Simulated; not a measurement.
## CrTe4Au: which magnetic order is lowest: cost of one run

PBE with U = 3.5 eV on Cr d; plane-wave spin-polarised DFT, collinear, default PAW files, self-consistent single point. The cell holds 6 atoms.

The same order again, its shells started from the orbital state of the lowest run.

Input file input.yaml:

```yaml
crystal:
  lattice:
    - [5.6078991734, 0.0, 0.0]
    - [0.0, 4.04164281, 0.0]
    - [-0.1448778543, 0.0, 7.5716833563]
  atoms:
    - { symbol: Cr, position: [0.0, 0.5, 0.5], spin: 3.0 }
    - { symbol: Te, position: [0.78514469, 0.5, 0.16999537] }
    - { symbol: Te, position: [0.70268527, 0.0, 0.61605974] }
    - { symbol: Te, position: [0.21485531, 0.5, 0.83000463] }
    - { symbol: Te, position: [0.29731473, 0.0, 0.38394026] }
    - { symbol: Au, position: [0.0, 0.0, 0.0] }
magnetization:
  spin_polarized: true
kpoints:
  mp_grid: { grid: [6, 8, 4] }
hamiltonian:
  xc: pbe
  hubbard:
    occupation_matrices:
      a0_more:
        matrix:
          - [0.8241, 0.1337, 0.0, -0.0209, 0.0]
          - [0.1337, 0.8726, 0.0, 0.0237, 0.0]
          - [0.0, 0.0, 0.9418, 0.0, -0.0893]
          - [-0.0209, 0.0237, 0.0, 0.9808, 0.0]
          - [0.0, 0.0, -0.0893, 0.0, 0.7636]
      a0_less:
        matrix:
          - [0.1289, -0.0751, 0.0, 0.0193, 0.0]
          - [-0.0751, 0.0973, 0.0, -0.0079, 0.0]
          - [0.0, 0.0, 0.0538, 0.0, 0.054]
          - [0.0193, -0.0079, 0.0, 0.0384, 0.0]
          - [0.0, 0.0, 0.054, 0.0, 0.1633]
    sites:
      - { site: 0, l: d, u_eff: 3.5, starting_ns: [{ spin: up, occupation_matrix: a0_more }, { spin: down, occupation_matrix: a0_less }] }
scf:
  occupations: { method: fermi_dirac, width: 0.05 }
  lower_state_search: "off"
checkpoint:
  write: ground.run
  compress: false
  write_wavefunctions: false
  write_every: 100000
```

Started as:

```bash
> dft run input.yaml --threads 4 --pin off --max-ram 8192MiB --backend cpu --events-out ev --progress --plain --runs-dir out
```

The cutoff in use is 420 eV. For reference, a run of the same kind (12 atoms, 42 k-points, 120 bands, 6,751 plane waves and two spins; 22 SCF cycles) took 74 s and 3.1 GiB on the same hardware.

What time and memory should one allow on 4 threads of Arm Neoverse V1, shared host?

A cutoff of 420 eV is a sphere of radius 10.5 Å⁻¹, so a cell of 172 Å³ holds about V·G³/6π² = 3,354 plane waves. Symmetry cuts the 6×8×4 mesh from 192 to 70 points. The run has 70 k-points, 60 bands, 3,389 plane waves and two spins. Taking the work of a cycle as k-points × spins × bands × plane waves, that is 0.42 times the reference, or 31 s at the reference's 22 cycles. The run needed 18 SCF cycles, which makes it about 25 s. One copy of the wavefunctions takes 0.42 GiB at 16 bytes a coefficient, against 1 GiB in the reference; grids, projectors and work arrays come on top. Measured: about 46 s, with a peak of 1.4 GiB. The run took longer than this simple count says.

[Logs and program files are shortened in this print: banners, set-up blocks, solver, clock and traceback lines can be left out without a mark of their own.]

[Logs are printed without paths, hosts, clocks, repeated set-up lines and the standing remarks that a program may print on its own settings, such as how far it seeks lower states.]

[Hosts, paths, dates, database ids (printed as entryN), source tags and the programs' standing remarks are cut or masked in the printed files.]

[Where a cell is said to come from a database of computed structures, the database is the Materials Project.]
